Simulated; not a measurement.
# H_O in SiBi2O5 (Cmc2_1), charge +1, part 2 of 2

Wanted: the geometry of H_O at charge +1 in SiBi2O5 (Cmc2_1), and the states that it brings. We take a cell of 64 host atoms with 1 O taken out and 1 H put in.

Plane-wave PAW DFT, PBEsol; relaxation and single points of a defect supercell at fixed charge in a uniform background.

So far: The starting structure; Geometry, PBEsol.

### 3. Single point on the relaxed structure

Level of this step: plane-wave PAW DFT, PBEsol; single point of a charged defect supercell on the structure relaxed with PBEsol.

This run also reports how far each state near the gap is spread.

The input, qp1.point/input.yaml:

```yaml
crystal:
  checkpoint: "../qp1.relax.run"
  host: checkpoint
total_charge: 1
basis:
  ecutwfc: 420
  xc_grid: 2
hamiltonian:
  xc: pbesol
kpoints:
  mp_grid: { grid: [1, 1, 1], shift: [0.25, 0.25, 0.25] }
scf:
  occupations: { method: fixed }
  max_iter: 100
output:
  forces: true
  eigenvalues: true
  charged_corrections:
    epsilon: [4.57, 5.22, 5.26]
    static_epsilon: [17.71, 36.94, 38.67]
    defect_position: [0.492498, 0.619727, 0.500303]
  eigenstates: { localisation: true }
  populations: true
  band_densities: [{ bands: [v1, v1] }, { bands: [c1, c1] }]
  write_density: true
  write_potential: true
  volumetric_format: npy
checkpoint:
  read: "../qp1.relax.run"
  write: "../qp1.point.run"
  compress: false
  write_wavefunctions: false
  write_every: 100000
```

Command:

```sh
$ dft run input.yaml --threads 4 --pin off --max-ram 6594MiB --backend cpu --events-out ev --progress --plain --runs-dir out
```

Numbers of over 12 decimals in the logs are rounded to 6 here.

What it wrote:

```text
[...]
crystal.checkpoint: the structure is that of <dir>, a `relax` run, at its step 12: its result, under pbesol at a charge of 1 e; 64 atoms read, 0 with a starting moment; crystal.structure_sha256 for this input is
[...]
Crystal: 64 atoms, lattice volume = 885.907 Å³
Basis set: ecut = 420 eV, 17341 PW (Γ), exchange–correlation on 144×150×108 points (8 copies of the dense FFT grid, shifted against one another)
Bands: 317, of which v1, the nominal top of the filled ones, is band 253 counted from 1 (252 counted from 0)
Symmetry: 1 space group operations
[...]
k-points: 1
[...]
Stability of the state it starts from, as read at its close in the unpolarized treatment: not read negative (Ritz values of 1 − χ₀K, real part plus size of imaginary part, from 1.2 to 1.5, by its mixing steps under no symmetry)
[...]
SCF iter   1: F=—  HF=-222761.406376 eV  |F-HF|=—  |Δ(HF+E_count)|=         —  Δρ=1.60e-6  dr2=1.92e-8  ethr=1.20e-11  ⟨swp⟩=3.0  Hψ=773  notcnv=0
[...]
SCF iter   2: F=-222761.406376 eV  HF=-222761.406376 eV  |F-HF|=1.60e-9  |Δ(HF+E_count)|=   2.76e-9  Δρ=8.31e-7  dr2=5.84e-9  ethr=3.79e-12  ⟨swp⟩=8.0  Hψ=1661  notcnv=0
SCF 1 converged in 2 iterations: F = -222761.406376 eV  dr2 = 5.84e-9
[...]
SCF converged after 2 iterations
Free energy (F): -222761.406376 eV
[...]
Internal energy: -222761.406376 eV  (E = F + TS)
E sigma→0 (E₀):  -222761.406376 eV
Fermi energy:    8.222390 eV
[...]
--- Forces (eV/Å), atoms counted from 1 ---
  atom   1  Si     0.00178637     0.00894759    -0.00673381
  atom   2  Si     0.00036298     0.00519199    -0.00465019
  [... 7 atoms left out ...]
  atom  10  O      0.00177871    -0.00424163    -0.00192121
  [... 8 atoms left out ...]
  atom  19  Bi     0.00311702    -0.00564475     0.00227098
  [... 2 atoms left out ...]
  atom  22  Bi    -0.00002319     0.00069547    -0.00363663
  atom  23  H      0.00250400    -0.00452343     0.00564108
  [... 1 atom left out ...]
  atom  25  O      0.00214712    -0.00009819     0.00063512
  atom  26  O      0.00146801     0.00088148     0.00205224
  [... 9 atoms left out ...]
  atom  36  Bi    -0.00678656     0.00648863     0.00478217
  [... 16 atoms left out ...]
  atom  53  Bi     0.00288067    -0.00263025     0.00168651
  [... 3 atoms left out ...]
  atom  57  O      0.00316663    -0.00181636    -0.00550425
  [... 5 atoms left out ...]
  atom  63  O     -0.00017773    -0.00027632    -0.00061977
  [... 1 atom left out ...]
  max |Σ_I F_I| component: 1.12e-5 eV/Å
[...]
F Makov-Payne    = n/a  (the rows are of the electrons' constant alone; dft place-levels tells what screens the charge)
[...]
--- Band table (eV) ---
[...]
--- Löwdin populations: 64 sites ---
  site symbol       q [e]
     0     Si      2.4070
     1     Si      2.3971
  [... 7 atoms left out ...]
     9      O      6.7676
  [... 8 atoms left out ...]
    18     Bi     13.5647
  [... 2 atoms left out ...]
    21     Bi     13.6881
    22      H      1.2079
  [... 1 atom left out ...]
    24      O      6.7729
    25      O      6.7688
  [... 9 atoms left out ...]
    35     Bi     13.5850
  [... 16 atoms left out ...]
    52     Bi     13.5601
  [... 3 atoms left out ...]
    56      O      6.7742
  [... 5 atoms left out ...]
    62      O      6.8323
  [... 1 atom left out ...]
  spilling = 0.006985 (of n_electrons = 506.000000)
--- Band densities, each state counted as filled ---
  window                                       electrons  max residual (eV)  cut levels
  bands: [v1, v1]                               2.000000             1.9e-9           0
  bands: [c1, c1]                               2.000000             2.8e-5           0
```

Wall time 6 s (4 threads of Intel Xeon 6975P-C (Granite Rapids), shared host); peak memory 1.7 GiB; 21 s of CPU time.

From eigenstates.tsv, first k-point; energies on the run's zero. The participation number counts the atoms that a state is spread over, of 64; bands count from 0.

| spin | band | energy (eV) | occupation | participation | largest share on | share |
| --- | --- | --- | --- | --- | --- | --- |
| both | 247 | 8.004 | 2.00 | 36.7 | O48 | 0.05 |
| both | 248 | 8.042 | 2.00 | 39.8 | O11 | 0.05 |
| both | 249 | 8.083 | 2.00 | 38.6 | O26 | 0.05 |
| both | 250 | 8.138 | 2.00 | 35.0 | O42 | 0.06 |
| both | 251 | 8.170 | 2.00 | 36.4 | O24 | 0.05 |
| both | 252 | 8.222 | 2.00 | 42.4 | O58 | 0.04 |
| both | 253 | 11.579 | 0.00 | 45.8 | Bi19 | 0.05 |
| both | 254 | 11.789 | 0.00 | 19.0 | Bi22 | 0.14 |
| both | 255 | 12.030 | 0.00 | 24.5 | Bi19 | 0.12 |
| both | 256 | 12.319 | 0.00 | 36.3 | Bi54 | 0.07 |
| both | 257 | 12.510 | 0.00 | 43.1 | Bi6 | 0.05 |

Under PBEsol at one point at (¼, ¼, ¼), the highest filled state is spread over 42 of 64 atoms, and the lowest empty one, 3.36 eV above it, is spread over 46 of 64 atoms.

Valence electrons by atom (Löwdin), nearest atoms first, with the excess over far atoms of the same element, which can also hold differences between inequivalent host sites (the log counts sites from 0):

| atom | distance from the centre (Å) | electrons | excess |
| --- | --- | --- | --- |
| H23 | 0.19 | 1.208 | - |
| Bi22 | 2.15 | 13.688 | 0.134 |
| Bi36 | 2.35 | 13.585 | 0.030 |
| Bi19 | 2.47 | 13.565 | 0.010 |
| O57 | 2.58 | 6.774 | -0.022 |
| Bi53 | 2.64 | 13.560 | 0.006 |
| O25 | 2.64 | 6.773 | -0.024 |
| O10 | 2.70 | 6.768 | -0.029 |

Smooth density of the highest filled band in the ac plane at fractional y = 0.621, through the centre, with atoms of Si and H and O within 0.45 Å of it.

Ten steps, logarithmic in the rise over the least value, from '0' (0.00 × 1e-2 Å⁻³) to '9' (8.39 × 1e-2 Å⁻³), each cell a mean:
```
000000000000000000000000000000
000110000000000011110000000000
002331000011100023321000111100
123431000122210123421001122211
123321001122221123320001233321
112210000122221111100001233322
110000000112210000000001233221
210000000001100000001100121122
531000122100000000013430000245
752101355200011110125762100479
974212465200123210136876411489
974212675100123310014588411368
753101454100012100000365310136
321000122110000000000122211012
110000011111000000000011233100
121010001121100010000001343310
355321000121100244321001333310
599642000111000368631001233201
589531000000000367521000121101
355211000000000133110000000001
122000000000000000000000000000
000000000000000000000000000000
```
Columns run along a (10.7 Å), rows up along c (8.1 Å). Atoms in or near the plane, at fractional coordinates: Si at (0.10, 0.00), H at (0.49, 0.48), O at (0.24, 0.50), O at (0.08, 0.18), Si at (0.60, 0.00), O at (0.99, 0.50), O at (0.73, 0.50), O at (0.59, 0.19).

Smooth density of the lowest empty band in the ac plane at fractional y = 0.621, through the centre, with atoms of Si and H and O within 0.45 Å of it.

Ten steps, logarithmic in the rise over the least value, from '0' (0.00 × 1e-2 Å⁻³) to '9' (3.39 × 1e-2 Å⁻³), each cell a mean:
```
321012234555543101101112345554
310011234666653100000112455554
201222345677653211111123456654
312222356777643122322223456654
322223456665421012221123455654
322223444432233210011111233444
222233332113555432101110011222
222333210146676543222110122111
123332211346676654432220122101
123322222234566655442343121145
543322675212356544431587211279
632212685135567533432898233368
311101452257887522321675255434
000001221367888631220121466520
000002232356787631110002455420
002112344434566421210000221110
035522455542234214420001123442
167622456665421025530123456653
268612345665532024311233456654
245402344555432002111234456654
311112334455432101122223455554
321022233445432100112223445554
```
Columns run along a (10.7 Å), rows up along c (8.1 Å). Atoms in or near the plane, at fractional coordinates: Si at (0.10, 0.00), H at (0.49, 0.48), O at (0.24, 0.50), O at (0.08, 0.18), Si at (0.60, 0.00), O at (0.99, 0.50), O at (0.73, 0.50), O at (0.59, 0.19).

Electrostatic potential energy in the ac plane at fractional y = 0.621, through the centre, with atoms of Si and H and O within 0.45 Å of it. With pseudopotentials it is smooth inside the atoms' cores, unlike the true potential.

Values in eV, 12 rows by 16 columns, each cell a mean:
```
 -1 -28 -16   9  13  13  13  12  -1 -28 -16   9  14  14  13  12
  9   3   7  12  13  10  10  12  10   3   7  12  13  11  10  11
 13  13  13  13  11   4   3   9  13  13  14  13  11   4   1   8
 13  14  14  13  10   3   1   8  13  14  14  13  10  -1  -5   6
 10  13  13  11  10  10   8  11  13  13  13  11  10   7   5   7
-22  11  11 -19 -22  11  12   1   4  12  10 -23 -16  12  10 -23
-12  11  10 -11 -14   8   8  -6   0  11  10 -16 -10   9   8 -13
 11  11  11  11   8  -6 -14   3  11  12  11  11   9  -4  -9   5
 10   5  12  13   7 -14 -26   0  10   4  11  12   8 -10 -18   3
 -3 -31   0  14  11   4   0   8   0 -31  -5  13  11   5   2   9
  4 -18   3  13  13  12  11  12   6 -17   1  13  13  12  12  13
  1 -24 -12   9  14  14  13  12   1 -25 -13   9  14  14  13  12
```
Columns run along a (10.7 Å; values clipped at the 3rd and 97th percentile), rows up along c (8.1 Å). Atoms in or near the plane, at fractional coordinates: Si at (0.10, 0.00), H at (0.49, 0.48), O at (0.24, 0.50), O at (0.08, 0.18), Si at (0.60, 0.00), O at (0.99, 0.50), O at (0.73, 0.50), O at (0.59, 0.19).

From the caveats of place-levels on the PBEsol run of this state at one point at (¼, ¼, ¼), each cut to its opening words:

- charge +1: how wide its charge is, is not read beside other atoms or cores, and a band state would take no correction
- charge +1: its displacements don't fall off away from the defect: farther atoms stand 0.039 Å off the host's places

### 4. Results

| Property | Result |
| --- | --- |
| charge | +1 |
| total moment | none, the run has no spin polarisation |
| energy gained in the first finished relaxation of this state as set up | 4.51 eV, from the randomly displaced start |
| largest displacement from the ideal sites | 0.19 Å |
| neighbours of H23 | Bi 1.99, Bi 2.32, Bi 2.55, O 2.58, O 2.66, O 2.67, O 2.69 Å |
| correction by place-levels, image charge and alignment (PBEsol) | -0.04 eV |
| move of H23 off its site | 0.19 Å |
| highest filled state at the first k-point | spread over 42 of 64 atoms |
| lowest empty state at the first k-point | 3.36 eV above it, spread over 46 of 64 atoms |

**Reading.** At charge +1 the cell relaxes by 4.51 eV from its start (a figure that depends in part on that start) in its first finished relaxation; after the last one (PBEsol) atoms stand up to 0.19 Å from the ideal sites; at the first k-point the highest filled state is spread over 42 of 64 atoms and the lowest empty one lies 3.36 eV above it. place-levels (PBEsol) holds charge +1 at 0 μB, and puts (+2/+1) at -0.01 eV (with band filling) and (+1/0) at 2.78 eV (with band filling) above the valence top, with a gap of 2.71 eV. The energy fell by 4.514 eV from the randomly displaced start; against the sites as typed, H23 ends farthest off, by 0.19 Å, once the mean shift is taken out. What this leaves open: one k-point off the zone centre stands for the whole zone; the images are only 8.1 Å apart; PBEsol makes the gap too small and tends to spread out bound carriers; spin–orbit coupling, which can matter with heavy atoms, is left out.

[Logs are printed without paths, hosts, clocks, repeated set-up lines and the standing remarks that a program may print on its own settings, such as how far it seeks lower states.]

[Hosts, paths, dates, database ids (printed as entryN), source tags and the programs' standing remarks are cut or masked in the printed files.]

[A defect's name tells the site on which it was built; relaxed atoms can leave that site.]

[For some hosts the program warned that the k-mesh of the response run may be too coarse for force constants and the static dielectric constant; such warnings are not shown here.]
